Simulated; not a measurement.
# The self-interstitial F_i (8-fold void) in KF (Fm-3m) at charge 0, part 2 of 2

Wanted: the geometry of F_i (8-fold void) at charge 0 in KF (Fm-3m), and the states that it brings. We take a cell of 54 host atoms with 1 F put in.

Plane-wave PAW DFT, PBEsol; relaxation and single points of a defect supercell.

So far: Starting point; Geometry, PBEsol.

## (2) Geometry, PBEsol (continued)

Level of this step: plane-wave PAW DFT, PBEsol; relaxation of all atoms of a defect supercell; PAW set soft_1.

The steps of the relaxation:

```
step  energy less that of the first step (eV)  largest force component (eV/Å)
   1                                   0.0000                          0.7542
   2                                  -0.6384                          0.2759
   3                                  -0.8599                          0.3209
   4                                  -0.9201                          0.1395
   5                                  -0.9939                          0.0543
   6                                  -1.0138                          0.0617
   7                                  -1.0156                          0.0979
   8                                  -1.0117                          0.1266
   9                                  -1.0243                          0.0103
  10                                  -1.0243                          0.0090
```

Relaxation step 8 was tried and not accepted.

The atoms that moved most (Å, from the sites as typed, ahead of the random displacement, the mean shift of all atoms taken out):

```csv
atom,dx,dy,dz,length
F55,-0.221,0.224,-1.059,1.105
F44,-0.323,0.321,0.019,0.456
K51,0.357,0.242,-0.011,0.432
K49,-0.242,-0.352,-0.010,0.427
F34,0.164,-0.009,0.016,0.165
F36,0.007,-0.160,0.016,0.161
K9,0.013,0.138,0.025,0.141
K7,-0.137,-0.015,0.026,0.141
```

The largest force component ends at 0.0090 eV/Å, within the tolerance of 0.02 eV/Å. The energy fell by 1.02 eV, counted from the randomly displaced start.

Neighbours of F55 at the end:

```csv
atom,distance (Å)
F44,2.033
F32,2.329
K49,2.349
K51,2.349
K13,2.743
K37,3.140
F50,3.153
F54,3.158
K45,3.180
```

## (3) Single point

The relaxed structure is kept and the sampling changed to a 2×2×2 shifted mesh. This run also reports how far each state near the gap is spread, and the spin density at the nuclei.

The sampling is now a 2×2×2 shifted mesh.

q0_M1.point/input.yaml reads:

```yaml
crystal:
  checkpoint: "../q0_M1.relax.run"
  host: checkpoint
basis:
  ecutwfc: 420
  xc_grid: 2
hamiltonian:
  xc: pbesol
  pseudopotentials: { kind: paw, paw: { folder: soft_1 }, xc_functional: pbe }
kpoints:
  mp_grid: { grid: [2, 2, 2], shift: [0.5, 0.5, 0.5] }
magnetization:
  spin_polarized: true
  initial_magnetization: 1
  spin_locking: { lock_magnetization: hard }
scf:
  occupations: { method: fermi_dirac, width: 0.01 }
  max_iter: 80
output:
  forces: true
  eigenvalues: true
  charged_corrections:
    epsilon: 2.02
    static_epsilon: 6.21
    defect_position: [0.75, 0.75, 0.083333]
  eigenstates: { localisation: true }
  populations: true
  efg: {}
checkpoint:
  read: "../q0_M1.relax.run"
  write: "../q0_M1.point.run"
  compress: false
  write_wavefunctions: false
  write_every: 100000
```

The run is started by

```bash
$ dft run input.yaml --threads 4 --pin off --max-ram 7536MiB --backend cpu --events-out ev --progress --plain --runs-dir out
```

Numbers of over 12 decimals in the logs are rounded to 6 here.

What it wrote:

```text
[...]
crystal.checkpoint: the structure is that of <dir>, a `relax` run, at its step 10: its result, under pbesol at a charge of 0 e; 55 atoms read, 0 with a starting moment; crystal.structure_sha256 for this input is
[...]
Crystal: 55 atoms, lattice volume = 1009.949 Å³
Basis set: ecut = 420 eV, 19795 PW (Γ), exchange–correlation on 160×160×160 points (8 copies of the dense FFT grid, shifted against one another)
Bands: 275, of which v1, the nominal top of the filled ones, is band 220 counted from 1 (219 counted from 0)
Symmetry: 1 space group operations
[...]
k-points: 4 of 8 (time reversal used)
[...]
Stability of the state it starts from, as read at its close in the collinear treatment: not read negative (Ritz values of 1 − χ₀K, real part plus size of imaginary part, from 0.96 to 1.0, by its mixing steps under no symmetry); [...]
Starting moments: Σ|m| = 1 μB on 55 of 55 sites; this step starts from the density that it was given
[...]
iter 1 solved again at ethr=5.38e-8 eV; its pass at ethr=3.10e-3 eV (dr2=2.36e-4 eV) is discarded
[...]
SCF iter   7: F=-63413.077744 eV  HF=-63413.077744 eV  |F-HF|=1.08e-9  |Δ(HF+E_count)|=   7.43e-8  Δρ=7.94e-7 (↑6.38e-7 ↓7.94e-7)  dr2=1.31e-8  dr2_m=7.12e-10  M=1.000 μB ∫|m|=1.103 μB  ethr=2.28e-11  ⟨swp⟩=15.2  Hψ=10385  notcnv=0
SCF 1 converged in 7 iterations: F = -63413.077744 eV  dr2 = 1.31e-8
[...]
SCF converged after 7 iterations
[...]
Magnetization: 1.0000 μB (220.0000 up, 219.0000 down)
Absolute magnetization: 1.1047 μB (∫|ρ↑−ρ↓|, with the PAW one-centre terms)
[...]
Per-site moments (μB) at R_I (Å): [(-1.0139247072900155e-6, 1.080006), (0.00524538, 1.089074), (-1.5473109323724582e-5, 1.089825), [... 52 left out ...]
Free energy (F): -63413.077744 eV
[...]
Internal energy: -63413.077744 eV  (E = F + TS)
E sigma→0 (E₀):  -63413.077744 eV
Fermi energy:    2.162820 (↑ 4.761627, ↓ 2.160454) eV
[...]
--- Forces (eV/Å), atoms counted from 1 ---
  atom   1  K      0.00288194     0.00298679     0.00353340
  atom   2  F     -0.00061903     0.00108694     0.00130418
  [... 10 atoms left out ...]
  atom  13  K      0.00170349     0.00698896     0.00419391
  [... 18 atoms left out ...]
  atom  32  F     -0.00166570    -0.00002929    -0.00093335
  [... 4 atoms left out ...]
  atom  37  K     -0.00036354    -0.00079803     0.00336144
  [... 6 atoms left out ...]
  atom  44  F      0.01911438    -0.01695518     0.00276066
  atom  45  K      0.00111367    -0.00445451    -0.00356386
  [... 3 atoms left out ...]
  atom  49  K     -0.00220077    -0.00293050    -0.00074285
  atom  50  F      0.00088142    -0.00233847    -0.00109856
  atom  51  K     -0.00709932    -0.00207404     0.00150082
  [... 2 atoms left out ...]
  atom  54  F      0.00185257     0.00311691    -0.00345583
  atom  55  F     -0.01392312     0.01324837    -0.00499102
  max |Σ_I F_I| component: 1.16e-5 eV/Å
--- PAW observables at the nuclei: V_zz in 10²¹ V/m², potentials from the cell's mean, atoms counted from 1 ---
  [... 24 lines on atoms farther from the defect left out ...]
  atom  13  K  V_zz =    -0.610614   η = 0.2556   by run symmetry: allowed
            electrostatic potential = -2064.398475 V   contact ρ = 34984.382813 e/Å³   contact ρ_s (e/Å³): all electrons -0.026781, valence -0.027018
  [... 36 lines on atoms farther from the defect left out ...]
  atom  32  F  V_zz =    +7.242120   η = 0.1329   by run symmetry: allowed
[...]
atom  37  K  V_zz =    -0.436913   η = 0.6313   by run symmetry: allowed
[...]
atom  44  F  V_zz =   +15.495792   η = 0.0164   by run symmetry: allowed
[...]
atom  45  K  V_zz =    -0.346256   η = 0.8617   by run symmetry: allowed
[...]
atom  49  K  V_zz =    -2.197210   η = 0.0247   by run symmetry: allowed
[...]
atom  50  F  V_zz =    -0.493986   η = 0.6009   by run symmetry: allowed
[...]
atom  51  K  V_zz =    -2.181468   η = 0.0281   by run symmetry: allowed
[...]
atom  54  F  V_zz =    -0.488395   η = 0.5890   by run symmetry: allowed
[...]
atom  55  F  V_zz =   +23.954441   η = 0.0789   by run symmetry: allowed
[...]
--- Band table (eV; the first three rows and the last of 8) ---
[...]
[... further k-points left out ...]
--- Löwdin populations: 55 sites ---
  site symbol       q [e]    m [muB]
     0      K      8.1430    -0.0000
     1      F      7.7702     0.0050
  [... 10 atoms left out ...]
    12      K      8.1451    -0.0011
  [... 18 atoms left out ...]
    31      F      7.6509     0.1734
  [... 4 atoms left out ...]
    36      K      8.1446    -0.0006
  [... 6 atoms left out ...]
    43      F      7.5248     0.3401
    44      K      8.1435    -0.0008
  [... 3 atoms left out ...]
    48      K      8.1377    -0.0013
    49      F      7.7732     0.0003
    50      K      8.1377    -0.0013
  [... 2 atoms left out ...]
    53      F      7.7732     0.0003
    54      F      7.4043     0.4894
  spilling = 0.005082 (of n_electrons = 439.000000)
```

The job ended after 2.9 min (4 threads of Arm Neoverse V1, shared host; peak memory 5.2 GiB; 11 min of CPU time).

Under PBEsol at a 2×2×2 shifted mesh the largest force component on this structure is 0.02 eV/Å.

From eigenstates.tsv, first k-point; energies on the run's zero. The participation number counts the atoms that a state is spread over, of 55; bands count from 0.

| spin | band | energy (eV) | occupation | participation | largest share on | share |
| --- | --- | --- | --- | --- | --- | --- |
| down | 213 | 1.488 | 1.00 | 12.8 | F54 | 0.17 |
| down | 214 | 1.501 | 1.00 | 18.5 | F54 | 0.12 |
| down | 215 | 1.502 | 1.00 | 13.7 | F18 | 0.10 |
| down | 216 | 1.526 | 1.00 | 8.1 | F50 | 0.31 |
| down | 217 | 1.543 | 1.00 | 8.4 | F54 | 0.28 |
| down | 218 | 1.546 | 1.00 | 11.5 | F50 | 0.16 |
| down | 219 | 2.778 | 0.00 | 2.8 | F55 | 0.47 |
| down | 220 | 7.964 | 0.00 | 54.4 | F30 | 0.02 |
| down | 221 | 9.289 | 0.00 | 54.0 | F30 | 0.02 |
| down | 222 | 9.894 | 0.00 | 47.4 | K53 | 0.04 |
| down | 223 | 9.912 | 0.00 | 49.1 | K35 | 0.03 |
| up | 214 | 1.497 | 1.00 | 15.7 | F54 | 0.17 |
| up | 215 | 1.500 | 1.00 | 14.0 | F18 | 0.11 |
| up | 216 | 1.510 | 1.00 | 8.5 | F50 | 0.30 |
| up | 217 | 1.530 | 1.00 | 12.7 | F2 | 0.14 |
| up | 218 | 1.538 | 1.00 | 12.2 | F54 | 0.19 |
| up | 219 | 1.550 | 1.00 | 18.5 | F50 | 0.10 |
| up | 220 | 7.962 | 0.00 | 54.4 | F30 | 0.02 |
| up | 221 | 9.286 | 0.00 | 54.0 | F30 | 0.02 |
| up | 222 | 9.890 | 0.00 | 47.6 | K53 | 0.04 |
| up | 223 | 9.907 | 0.00 | 49.5 | K35 | 0.03 |
| up | 224 | 9.919 | 0.00 | 49.1 | K43 | 0.03 |

Under PBEsol at the first k-point of a 2×2×2 shifted mesh, the highest filled state is spin up, spread over 19 of 55 atoms, and the lowest empty one, 1.23 eV above it, is spin down, spread over 3 of 55 atoms.

Löwdin populations of the atoms near the centre, and their excess over far atoms of the same element, which can also hold differences between inequivalent host sites (the log counts sites from 0):

| atom | distance from the centre (Å) | electrons | excess |
| --- | --- | --- | --- |
| F55 | 1.11 | 7.404 | -0.369 |
| K13 | 2.19 | 8.145 | 0.003 |
| K37 | 2.19 | 8.145 | 0.002 |
| F32 | 2.39 | 7.651 | -0.123 |
| F50 | 2.41 | 7.773 | -0.001 |
| F54 | 2.42 | 7.773 | -0.001 |
| K51 | 2.66 | 8.138 | -0.005 |
| K49 | 2.66 | 8.138 | -0.005 |

The largest moments in the atoms' spheres: F55 0.48, F44 0.32, F32 0.17, F2 0.01, K7 0.00, K9 0.00 μB.

Isotropic hyperfine couplings from the contact spin densities (Fermi contact term with core polarisation, no dipolar part), the largest:

| atom | isotope | distance from the centre (Å) | contact spin density (e/Å³) | A (MHz) |
| --- | --- | --- | --- | --- |
| F44 | 19F | 2.68 | 0.503 | 313.9 |
| F32 | 19F | 2.39 | 0.202 | 125.7 |
| F55 | 19F | 1.11 | 0.198 | 123.3 |
| F2 | 19F | 5.76 | 0.00356 | 2.2 |
| K49 | 39K | 2.66 | -0.0372 | -1.2 |
| K51 | 39K | 2.66 | -0.0372 | -1.2 |
| K13 | 39K | 2.19 | -0.0268 | -0.8 |
| F50 | 19F | 2.41 | -0.00117 | -0.7 |
| F54 | 19F | 2.42 | -0.00115 | -0.7 |
| F6 | 19F | 6.89 | 0.00107 | 0.7 |

From the caveats of place-levels on the PBEsol run of this state at a 2×2×2 shifted mesh, each cut to its opening words:

- charge 0 (1 μB): its displacements don't fall off away from the defect: farther atoms stand 0.04 Å off the host's places

## (4) Results

| Item | Value |
| --- | --- |
| charge | 0 |
| total moment | 1.00 μB, locked in the input |
| energy gained in the first finished relaxation of this state as set up | 1.02 eV, from the start as set up |
| largest displacement from the places given at the start | 1.11 Å |
| neighbours of F55 | F 2.03, F 2.33, K 2.35, K 2.35, K 2.74, K 3.14, F 3.15, F 3.16, K 3.18 Å |
| highest filled state at the first k-point | spin up, spread over 19 of 55 atoms |
| lowest empty state at the first k-point | 1.23 eV above it, spin down, spread over 3 of 55 atoms |
| largest moment in an atom's sphere | 0.48 μB on F55 |
| largest contact hyperfine coupling | 314 MHz (19F, F44) |

What this shows: At charge 0 the cell relaxes by 1.02 eV from its start (a figure that depends in part on that start) in its first finished relaxation; after the last one (PBEsol) atoms stand up to 1.11 Å from the places given at the start; at the first k-point the highest filled state is spread over 19 of 55 atoms and the lowest empty one lies 1.23 eV above it. place-levels (PBEsol) holds charge 0 at 1 μB, and puts (+1/0) at -0.21 eV and (0/−1) at 1.36 eV above the valence top, with a gap of 6.15 eV. The energy fell by 1.024 eV from the randomly displaced start; against the sites as typed, F55 ends farthest off, by 1.11 Å, once the mean shift is taken out. F55 ends 1.11 Å from where it was put, so the defect's name tells the start alone. What this leaves open: PBEsol makes the gap too small and tends to spread out bound carriers.

[Logs are printed without paths, hosts, clocks, repeated set-up lines and the standing remarks that a program may print on its own settings, such as how far it seeks lower states.]

[Hosts, paths, dates, database ids (printed as entryN), source tags and the programs' standing remarks are cut or masked in the printed files.]

[A defect's name tells the site on which it was built; relaxed atoms can leave that site.]

[For some hosts the program warned that the k-mesh of the response run may be too coarse for force constants and the static dielectric constant; such warnings are not shown here.]
